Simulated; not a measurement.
# PbSe (Clausthalite): given cell or relaxed cell?

Aim: gaps of PbSe (Clausthalite) at the database cell and after a full relaxation.

Main program and level: unnamed code; PBE, HSE06 and G0W0, plane waves, PAW.

### Step 1. The structure

Symmetry: Fm-3m, No. 225, cubic system. Conventional cell: a = 6.121 Å, b = 6.121 Å, c = 6.121 Å, α = 90.00°, β = 90.00°, γ = 90.00°. Pb has 6 Se at 3.06 Å nearest. Nearest to Se lie 6 Pb at 3.06 Å. Farther neighbours and most contacts between anions are not listed.

The cell and positions come from the Crystallography Open Database and are kept as given unless a step says otherwise. Spin-orbit coupling is left out unless a step names it.

### Step 2. PBE bands at the given cell

The cheap functional maps the bands first; the places of the edges decide which points the dearer methods must see.

This step: DFT, PBE, plane waves, PAW; PAW set soft_1.

Input file input.yaml:

```yaml
crystal:
  lattice:
    - [0.0, 3.06065, 3.06065]
    - [3.06065, 0.0, 3.06065]
    - [3.06065, 3.06065, 0.0]
  atoms:
    - { symbol: Pb, position: [0.0, 0.0, 0.0] }
    - { symbol: Se, position: [0.5, 0.5, 0.5] }
kpoints:
  mp_grid: { grid: [6, 6, 6] }
  band_path:
    path:
      - [[0.0, 0.0, 0.0], [0.5, 0.0, 0.5], [0.625, 0.25, 0.625]]
      - [[0.375, 0.375, 0.75], [0.0, 0.0, 0.0], [0.5, 0.5, 0.5], [0.5, 0.25, 0.75], [0.5, 0.0, 0.5]]
    npoints: 10
hamiltonian:
  xc: pbe
  pseudopotentials: { kind: paw, paw: { folder: soft_1 } }
scf:
  occupations: { method: fermi_dirac, width: 0.02 }
  n_extra_bands: 4
output:
  eigenvalues: true
  write_density: true
  write_potential: true
  elf: true
  volumetric_format: npy
```

The run is started by

```
> dft run input.yaml --threads 3 --pin off --max-ram 92160MiB --backend cuda --events-out ev --progress --plain --runs-dir out --devices 1 --max-vram 13GiB
```

Numbers of over 12 decimals in the logs are rounded to 6 here.

The program printed:

```text
scf.n_extra_bands = 4 over 15 filled bands (N_el = 30.0): the run solves 19 bands
GPUs: using 1 of 1 available (devices: 1).
Engine: dft, x86_64-unknown-linux-gnu
Pseudopotentials: kind: paw
Pseudopotential: Pb, paw, valence charge 14, recommended cutoff 420 eV (normal), soft_1/Pb.paw
Pseudopotential: Se, paw, valence charge 16, recommended cutoff 420 eV (normal), soft_1/Se.paw
Functional definition: PBE
  parameter kappa = 0.804
  parameter beta = 0.066725
  exchange = pbe_x(kappa = kappa, mu = beta*pi^2/3)
  correlation = pbe_c(beta = beta)
device memory: the entry about to start is reckoned to put 0.8 GiB on a device that reports 48.5 GiB free (of which the cap on the GPU budget leaves the run 13.0 GiB)
GPU FFT provider: cuFFT
GPU libraries: cuBLAS 13.8.2, cuFFT 12.4.0, cuSOLVER 12.3.4
Crystal: 2 atoms, lattice volume = 57.342 Å³
Basis set: ecut = 420 eV, 1139 PW (Γ)
Bands: 19, of which v1, the nominal top of the filled ones, is band 15 counted from 1 (14 counted from 0)
Symmetry: 48 space group operations
Space group: Fm-3m (ITA 225), of the structure as read, at distance tolerance 3.9e-5 Å
k-points: 16 of 216
Non-local potential: Pb, projectors of the file, l = 0: 2, l = 1: 2, l = 2: 2, l = 3: 1
Non-local potential: Se, projectors of the file, l = 0: 2, l = 1: 2, l = 2: 3, l = 3: 1
PAW form: soft (Blöchl's): semilocal exchange-correlation on the pseudo side does not see the compensation charge
PAW one-centre angular grid: Pb, 590 points (default); XC on 64 Gauss nodes
PAW one-centre angular grid: Se, 590 points (default); XC on 64 Gauss nodes
Initial density: superposition of atomic densities (chi_scale 0.1, normalization cell, long waves kept (reshape's long-wave potential 0.00 eV rms))
Initial wavefunctions: pseudopotential atomic-orbital guess
GPU buffer pool allocated for 27000 grid points (all kernels)
GPU transforms: local potential and band sums: pruned to the plane-wave sphere, on 30×30×30
Functional: x = pbe(κ = 0.804, μ = 0.219515), c = pbe(β = 0.066725)
SCF iter   1: F=—  HF=-17379.122015 eV  |F-HF|=—  |Δ(HF+E_count)|=         —  Δρ=2.11e-2  dr2=4.02e-1  ethr=3.10e-3  ⟨swp⟩=6.8  Hψ=1567  notcnv=0
preconditioner: auto → none  [insulator: Δε(μ)=0.450 eV  Ē_g=15.256 eV  σ=0.020 eV  W_gap=1.00  n_scr=14 (ndim 8)  ℏωp=21.9 eV  f_vac=0.000  D(μ)=0.00/eV (n_scr^D=0)  ε∞_Penn≈3.1]
SCF iter   2: F=—  HF=-17379.054235 eV  |F-HF|=—  |Δ(HF+E_count)|=   6.78e-2  Δρ=1.07e-2  dr2=1.01e-1  ethr=1.34e-3  ⟨swp⟩=2.0  Hψ=493  notcnv=0
SCF iter   3: F=—  HF=-17379.035382 eV  |F-HF|=—  |Δ(HF+E_count)|=   1.89e-2  Δρ=1.23e-3  dr2=7.21e-4  ethr=3.37e-4  ⟨swp⟩=2.6  Hψ=444  notcnv=0
SCF iter   4: F=—  HF=-17379.034985 eV  |F-HF|=—  |Δ(HF+E_count)|=   3.97e-4  Δρ=3.54e-4  dr2=2.28e-5  ethr=2.40e-6  ⟨swp⟩=2.0  Hψ=735  notcnv=0
SCF iter   5: F=—  HF=-17379.035068 eV  |F-HF|=—  |Δ(HF+E_count)|=   8.26e-5  Δρ=8.55e-5  dr2=2.19e-6  ethr=7.61e-8  ⟨swp⟩=2.0  Hψ=545  notcnv=0
SCF iter   6: F=—  HF=-17379.035070 eV  |F-HF|=—  |Δ(HF+E_count)|=   1.97e-6  Δρ=2.45e-5  dr2=1.11e-7  ethr=7.31e-9  ⟨swp⟩=2.0  Hψ=544  notcnv=0
SCF iter   7: F=-17379.035070 eV  HF=-17379.035070 eV  |F-HF|=8.01e-9  |Δ(HF+E_count)|=   5.93e-7  Δρ=3.35e-6  dr2=3.11e-9  ethr=3.33e-10  ⟨swp⟩=3.2  Hψ=1063  notcnv=0
SCF 1 converged in 7 iterations: F = -17379.035070 eV  dr2 = 3.11e-9
[...]
device memory: the entry about to start is reckoned to put 1.1 GiB on a device that reports 46.3 GiB free (of which the cap on the GPU budget leaves the run 13.0 GiB)
NSCF: frozen V_eff on 62 k-points, pencils in batches of 32, up to order 84
SCF converged after 7 iterations
Free energy (F): -17379.035070 eV
Harris-Foulkes:  -17379.035070 eV  (|F-HF|=8.01e-9)
Internal energy: -17379.035063 eV  (E = F + TS)
E sigma→0 (E₀):  -17379.035066 eV
Entropy (-TS):   -0.000008 eV (-0.004 meV/atom)
Fermi energy:    9.102290 eV
--- Per-component energies (eV) ---
  E_band       = -427.306353
  E_kinetic    = 402.966832
  E_local      = -3718.723924  (includes V_loc(G=0)·N_el)
  E_nonlocal   = -49.222934
  E_hartree    = 1810.638041
  E_xc         = -292.071255
  E_vxc        = -229.618958  (∫ρ·V_xc dr)
  E_paw        = -12520.914192  (= ΣΔE_a)
  E_vpaw       = -453.982108  (= ΣTr[D̂ρ^β])
  E_aug_tail   = -0.000372  (compensation charges beyond the density's cutoff)
  E_ewald      = -3011.707258
  E_smearing   = -0.000008  (= −TS)
  E_closure    = 0.000000  (closes the sum)
  Σ components = -17379.035070   (vs F -17379.035070, Δ=0.00e0)
--- Band table (eV; the first three rows and the last of 16) ---
  k-point 0: bands = [... 11 lower, 2.6507, 7.0756, 7.0756, 7.0756, 13.6721, 13.6721, 13.6721, 15.4801]
  k-point 1: bands = [... 11 lower, 1.9935, 7.1483, 7.1483, 7.5270, 12.0901, 12.6210, 12.6210, 15.2814]
  k-point 2: bands = [... 11 lower, 0.7865, 7.3445, 7.3445, 8.2829, 10.3005, 11.2414, 11.2414, 16.0478]
  k-point 15: bands = [... 11 lower, 1.0770, 4.3287, 5.1800, 7.3206, 11.9140, 13.3348, 14.4457, 15.5146]
```

Elapsed: 5.1 s, on 1 × NVIDIA H100 80GB HBM3 (shared by 6 runs) with 3 threads of AMD EPYC 7R13 (Zen 3), shared host; peak memory 0.9 GiB.

Numbers from this step:

```
filled bands         : 15
gap                  : 0.2953 eV
valence top at       : L
conduction bottom at : L
least direct gap     : 0.2953 eV
```

The gap is direct, at (0.500, 0.500, 0.500).

### Step 3. The relaxed cell

Cell and ions were relaxed with PBE; that run is not shown. It left this cell:

The structure is cubic, space group Fm-3m (No. 225). The conventional cell has a = 6.216 Å, b = 6.216 Å, c = 6.216 Å, α = 90.00°, β = 90.00°, γ = 90.00°. Nearest to Pb lie 6 Se at 3.11 Å. Se has 6 Pb at 3.11 Å nearest. Farther neighbours and most contacts between anions are not listed.

### Step 4. PBE at the relaxed cell

The cell differs from the one that the last finished run ended in (a 4.328 → 4.395 Å, b 4.328 → 4.395 Å, c 4.328 → 4.395 Å).

input.yaml, the sections that differ from step 2:

```yaml
crystal:
  lattice:
    - [0.0, 3.1079945782, 3.1079945782]
    - [3.1079945782, 0.0, 3.1079945782]
    - [3.1079945782, 3.1079945782, 0.0]
  atoms:
    - { symbol: Pb, position: [0.0, 0.0, 0.0] }
    - { symbol: Se, position: [0.5, 0.5, 0.5] }
output:
  eigenvalues: true
# kpoints, hamiltonian, scf: as in step 2
```

The program printed:

```text
[...]
GPUs: using 1 of 1 available (devices: 1).
[...]
GPU FFT provider: cuFFT
GPU libraries: cuBLAS 13.8.2, cuFFT 12.4.0, cuSOLVER 12.3.4
Crystal: 2 atoms, lattice volume = 60.044 Å³
Basis set: ecut = 420 eV, 1211 PW (Γ)
Bands: 19, of which v1, the nominal top of the filled ones, is band 15 counted from 1 (14 counted from 0)
Symmetry: 48 space group operations
[...]
k-points: 16 of 216
[...]
Fermi energy:    8.409239 eV
[...]
--- Band table (eV; the first three rows and the last of 16) ---
  k-point 0: bands = [... 11 lower, 1.8486, 6.5503, 6.5503, 6.5503, 12.8369, 12.8369, 12.8369, 14.8464]
  k-point 1: bands = [... 11 lower, 1.2893, 6.6175, 6.6175, 6.9245, 11.3391, 11.8706, 11.8706, 14.6361]
  k-point 2: bands = [... 11 lower, 0.2298, 6.7988, 6.7988, 7.5970, 9.6057, 10.5711, 10.5711, 15.3513]
  k-point 15: bands = [... 11 lower, 0.4902, 3.9576, 4.7636, 6.7423, 11.1517, 12.6713, 13.5957, 14.6655]
[key lines of the parts left out:]
SCF converged after 7 iterations
Free energy (F): -17379.054368 eV
```

Wall time 8.8 s (1 × NVIDIA H100 80GB HBM3 (shared by 6 runs) with 3 threads); peak memory 0.9 GiB.

Numbers from this step:

```yaml
gap: 0.4392 eV
valence_top_at: L
conduction_bottom_at: L
least_direct_gap: 0.4392 eV
```

The gap is direct, at (0.500, 0.500, 0.500).

### Step 5. HSE06 at the relaxed cell

The screened hybrid is the usual rung above semilocal functionals: a quarter of exact exchange, cut off beyond a few ångström.

This step: DFT, HSE06, plane waves, PAW; PAW set soft_1.

Input file input.yaml:

```yaml
crystal:
  lattice:
    - [0.0, 3.1079945782, 3.1079945782]
    - [3.1079945782, 0.0, 3.1079945782]
    - [3.1079945782, 3.1079945782, 0.0]
  atoms:
    - { symbol: Pb, position: [0.0, 0.0, 0.0] }
    - { symbol: Se, position: [0.5, 0.5, 0.5] }
kpoints:
  mp_grid: { grid: [4, 4, 4] }
  band_path:
    path:
      - [0.0, 0.0, 0.0]
      - [0.5, 0.0, 0.5]
      - [0.625, 0.25, 0.625]
      - [0.375, 0.375, 0.75]
      - [0.5, 0.5, 0.5]
      - [0.5, 0.25, 0.75]
    npoints: 1
hamiltonian:
  xc: hse06
  pseudopotentials: { kind: paw, paw: { folder: soft_1 } }
scf:
  occupations: { method: fixed }
  n_extra_bands: 4
output:
  eigenvalues: true
  write_density: true
  write_potential: true
  elf: true
  volumetric_format: npy
```

The program printed:

```text
[...]
GPUs: using 1 of 1 available (devices: 1).
[...]
davidson cushion auto → on  (no smearing: the cushion is to keep the highest requested band from converging to the state above it; pin scf.eigensolver.cushion to override)
[...]
GPU FFT provider: cuFFT
GPU libraries: cuBLAS 13.8.2, cuFFT 12.4.0, cuSOLVER 12.3.4
Crystal: 2 atoms, lattice volume = 60.044 Å³
Basis set: ecut = 420 eV, 1211 PW (Γ)
[...]
E sigma→0 (E₀):  -17384.018599 eV
Fermi energy:    7.897651 eV
[...]
--- Band table (eV; the first three rows and the last of 8) ---
  k-point 0: bands = [... 11 lower, 1.2186, 5.9741, 5.9741, 5.9741, 13.3117, 13.3117, 13.3117, 15.1954]
  k-point 1: bands = [... 11 lower, -0.1198, 6.1327, 6.1327, 6.8838, 10.6257, 11.4466, 11.4466, 15.1837]
  k-point 2: bands = [... 11 lower, -1.4005, 6.3624, 6.3624, 7.8977, 8.7682, 10.2063, 10.2063, 17.2004]
  k-point 7: bands = [... 11 lower, -0.5568, 3.5412, 3.5412, 7.0779, 10.3902, 13.5706, 13.5706, 16.3863]
[key lines of the parts left out:]
Free energy (F): -17384.018599 eV
```

Wall time 16 s (1 × NVIDIA H100 80GB HBM3 (shared by 6 runs) with 3 threads); peak memory 1.1 GiB.

Numbers from this step:

| Item | Value |
| --- | --- |
| gap | 0.8706 eV |
| valence top at | L |
| conduction bottom at | L |
| least direct gap | 0.8706 eV |

The gap stands +0.43 eV against PBE.

### Step 6. G0W0 at the relaxed cell

G0W0 replaces the xc potential by the self-energy, built once from these orbitals. Only a window of levels is corrected, while the sums run over the empty bands that the input names. This step takes PAW set soft_1 files.

This step: G0W0 on PBE, plane waves, PAW; PAW set soft_1.

Input file input.yaml:

```yaml
crystal:
  lattice:
    - [0.0, 3.1079945782, 3.1079945782]
    - [3.1079945782, 0.0, 3.1079945782]
    - [3.1079945782, 3.1079945782, 0.0]
  atoms:
    - { symbol: Pb, position: [0.0, 0.0, 0.0] }
    - { symbol: Se, position: [0.5, 0.5, 0.5] }
kpoints:
  mp_grid: { grid: [4, 4, 4] }
hamiltonian:
  xc: pbe
  pseudopotentials: { kind: paw, paw: { folder: soft_1 } }
scf:
  occupations: { method: fixed }
gw:
  n_empty_bands: 179
  ecut_chi: 120
  qp_bands: [v2, c2]
  qp_kpoints: band_edges
  screening: { model: contour_deformation }
```

The program printed:

```text
GPUs: using 1 of 1 available (devices: 1).
[...]
GPU FFT provider: cuFFT
GPU libraries: cuBLAS 13.8.2, cuFFT 12.4.0, cuSOLVER 12.3.4
Crystal: 2 atoms, lattice volume = 60.044 Å³
Basis set: ecut = 420 eV, 1211 PW (Γ)
Bands: 19, of which v1, the nominal top of the filled ones, is band 15 counted from 1 (14 counted from 0)
Symmetry: 48 space group operations
[...]
k-points: 8 of 64
[...]
5    16      9.6400    -9.3077    -3.4134   -12.6479  0.7347     9.5671     9.5667  root
     5    17     10.4550    -8.8261    -3.6880   -12.4873  0.7324    10.4283    10.4282  root
     7    14      4.3334   -15.4311     3.1286   -11.9260  0.6389     3.9327     3.9569  root
     7    15      7.5165   -17.1451     1.5660   -15.2183  0.7136     7.1350     7.1558  root
     7    16     10.1516    -8.4595    -3.7526   -12.1852  0.7370    10.1248    10.1247  root
     7    17     13.1379    -8.4379    -4.6565   -13.0531  0.6951    13.0968    13.0966  root
[key lines of the parts left out:]
SCF converged after 7 iterations
Free energy (F): -17379.042324 eV
Fermi energy:    8.188771 eV
```

Run time: 15 s. Hardware: 1 × NVIDIA H100 80GB HBM3 (shared by 6 runs) with 3 threads; peak memory 1.1 GiB.

Numbers from this step:

- bands summed: 194
- RPA ε∞ on this mesh (eigenvalues): 45.56, 45.56, 45.56
- plane waves in the screening matrix: 169
- G0W0 gap on the mesh: 0.6235 eV
- k of the valence top: 0, 0, -0.5
- k of the conduction bottom: 0, 0, -0.5
- starting gap on the mesh: 0.4380 eV
- least direct G0W0 gap on the computed points: 0.6235 eV

The gap on the mesh goes from 0.44 eV to 0.62 eV, a correction of +0.19 eV. Between the two edge states, bare exchange in place of the xc potential would open the gap by 4.48 eV, and correlation takes back 4.29 eV.

### Step 7. G0W0 at the given cell

input.yaml, the sections that differ from step 6:

```yaml
crystal:
  lattice:
    - [0.0, 3.06065, 3.06065]
    - [3.06065, 0.0, 3.06065]
    - [3.06065, 3.06065, 0.0]
  atoms:
    - { symbol: Pb, position: [0.0, 0.0, 0.0] }
    - { symbol: Se, position: [0.5, 0.5, 0.5] }
gw:
  n_empty_bands: 171
  ecut_chi: 120
  qp_bands: [v2, c2]
  qp_kpoints: band_edges
  screening: { model: contour_deformation }
# kpoints, hamiltonian, scf: as in step 6
```

The program printed:

```text
GPUs: using 1 of 1 available (devices: 1).
[...]
GPU FFT provider: cuFFT
GPU libraries: cuBLAS 13.8.2, cuFFT 12.4.0, cuSOLVER 12.3.4
Crystal: 2 atoms, lattice volume = 57.342 Å³
Basis set: ecut = 420 eV, 1139 PW (Γ)
Bands: 19, of which v1, the nominal top of the filled ones, is band 15 counted from 1 (14 counted from 0)
Symmetry: 48 space group operations
[...]
k-points: 8 of 64
[...]
5    16     10.3407    -9.5875    -3.4413   -12.9489  0.7390    10.2612    10.2608  root
     5    17     11.1384    -9.0292    -3.7053   -12.6959  0.7261    11.1001    11.0998  root
     7    14      4.7249   -15.6342     3.2049   -12.0609  0.6394     4.3363     4.3564  root
     7    15      8.1583   -17.3082     1.5329   -15.4367  0.7104     7.8022     7.8196  root
     7    16     10.8488    -8.6563    -3.7822   -12.4022  0.7310    10.8127    10.8125  root
     7    17     13.9029    -8.2665    -4.7014   -12.9111  0.6922    13.8463    13.8460  root
[key lines of the parts left out:]
SCF converged after 7 iterations
Free energy (F): -17379.022192 eV
Fermi energy:    8.952970 eV
```

Elapsed: 14 s, on 1 × NVIDIA H100 80GB HBM3 (shared by 6 runs) with 3 threads; peak memory 1.1 GiB; 13 s of CPU time.

This step gave:

- bands summed: 186
- RPA ε∞ on this mesh (eigenvalues): 108.0, 108.0, 108.0
- plane waves in the screening matrix: 169
- G0W0 gap on the mesh: 0.4340 eV
- k of the valence top: 0, 0, -0.5
- k of the conduction bottom: 0, 0, -0.5
- starting gap on the mesh: 0.2946 eV
- least direct G0W0 gap on the computed points: 0.4340 eV

The gap on the mesh goes from 0.29 eV to 0.43 eV, a correction of +0.14 eV. Between the two edge states, bare exchange in place of the xc potential would open the gap by 4.38 eV, and correlation takes back 4.24 eV.

### Step 8. Together

G0W0 rows are gaps on the mesh, lowered by the amount that the mesh misses the start's edges, a rough step that assumes the same correction there.

```tsv
level	given cell (eV)	relaxed cell (eV)	change (eV)
PBE	0.30	0.44	+0.14
HSE06	-	0.87	-
G0W0@PBE	0.43	0.62	+0.19
```

### Step 9. Summary of results

| Quantity | Value |
| --- | --- |
| volume change | +4.7 % |
| PBE, given cell | 0.30 eV |
| PBE, relaxed cell | 0.44 eV |
| HSE06, relaxed cell | 0.87 eV |
| G0W0@PBE, relaxed cell | 0.62 eV |
| G0W0@PBE, given cell | 0.43 eV |
| known limits | not at the basis limit; model gap, bands may invert with spin-orbit coupling; screening runs away on this mesh; no spin-orbit coupling; coarse k mesh |

Relaxation changes the volume by +4.7 % and the gap by +0.14 eV (PBE) and +0.19 eV (G0W0@PBE). Bands and cutoff are finite, so the gap is not at the basis limit. The miss can reach some tenths of an eV and take either sign; the mesh is an error of its own. The 4×4×4 mesh is coarse for this cell (its supercell is 17 Å along the shortest edge). The RPA ε∞ on it, from the PBE start, is 108.04; such meshes misread the long-range screening, most where the gap is narrow. Where an edge is built on 6p states of lead, bismuth or thallium, scalar-relativistic gaps usually stand too wide, by a few tenths to over one eV. With atoms this heavy and so narrow a gap, spin-orbit coupling can invert the bands. These scalar-relativistic gaps are then model values, not to be set against experiment, and a spin-orbit change taken from DFT can't simply be added. On this mesh the RPA ε∞ passes 90, more than nearly any semiconductor shows; a coarse mesh does this where one point with a narrow direct gap carries much weight. The screening is then too strong, and the G0W0 gap should not be taken as the material's.

[Paths, hosts, dates, memory and timing lines, banners, echoed tables and standing remarks are left out of the program output.]

[Logs are printed without paths, hosts, clocks, repeated set-up lines and the standing remarks that a program may print on its own settings, such as how far it seeks lower states.]

[Runs of the session that timed out or met a known fault of the program may be left out.]

[Cells called generated may have been cut or substituted from an entry of the Crystallography Open Database or the Materials Project.]

[Hosts, paths, dates, database ids (printed as entryN), source tags and the programs' standing remarks are cut or masked in the printed files.]
